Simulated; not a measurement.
**BN (F-43m): refractive index against wavelength**

The refractive index of BN (F-43m) below the direct gap (8.83 eV on the mesh) is read from one computed spectrum, n = √(Re ε).

Symmetry: F-43m, No. 216, cubic system. Conventional cell: a = 3.615 Å, b = 3.615 Å, c = 3.615 Å, α = 90.00°, β = 90.00°, γ = 90.00°. N on site c is surrounded by 4 B at 1.57 Å. B on site a is surrounded by 4 N at 1.57 Å.

Method: PBE, independent particles, k-mesh 12×12×12 with interpolation inside its cells, Gaussian parameter 0.1 eV.

Launch of the response step: `dft run input.yaml --threads 4 --pin off --max-ram 8192MiB --backend cpu --events-out ev --progress --plain --runs-dir out`. The run took 10 s, on 4 threads of Intel(R) Xeon(R) Processor @ 2.50GHz (Skylake/Cascade Lake), on a shared host.

```
wavelength (nm)  photon energy E (eV)       n
            532                 2.331  2.2008
            450                 2.755  2.2137
            405                 3.061  2.2246
            365                 3.397  2.2382
            308                 4.025  2.2691
            266                 4.661  2.3084
            248                 4.999       ?
```

In the single-oscillator model n² − 1 = E₀E_d/(E₀² − E²), so 1/(n² − 1) = E₀/E_d − E²/(E₀E_d) is linear in E².

Working, on the rows shown:

| x = E² (eV²) | y = 1/(n² − 1) |
| --- | --- |
| 5.43137 | 0.260178 |
| 7.59115 | 0.25638 |
| 9.37179 | 0.253239 |
| 11.5384 | 0.249405 |
| 16.2043 | 0.241033 |
| 21.7255 | 0.231016 |

Means: x̄ = 11.977, ȳ = 0.24854. Σ(x − x̄)(y − ȳ) = -0.3258, Σ(x − x̄)² = 182. Slope = -0.3258 / 182 = -0.00179; intercept = ȳ − slope · x̄ = 0.26998. Turned back into n, the line misses the rows shown by at most 0.0003.

Question: Predict the last column of the withheld row from the fit.

Answer: At x = 24.994 the line gives y = 0.22524, that is 2.3323. The run gave 2.3334, so the extrapolation is off by 0.0011, 0.8 % of the range in the table.

Refitted with all rows, the slope is -0.001799 and the intercept 0.27007. These give E₀ = √(intercept/−slope) = 12.25 eV and E_d = E₀/intercept = 45.4 eV; E₀ is 1.4 times the direct gap. The electronic limit at long wavelengths, without lattice vibrations, is n = √(1 + 1/intercept) = 2.169. Excitons are left out and so are local fields; PBE gaps are as a rule too small.

[Logs are printed without paths, hosts, clocks, repeated set-up lines and the standing remarks that a program may print on its own settings, such as how far it seeks lower states.]
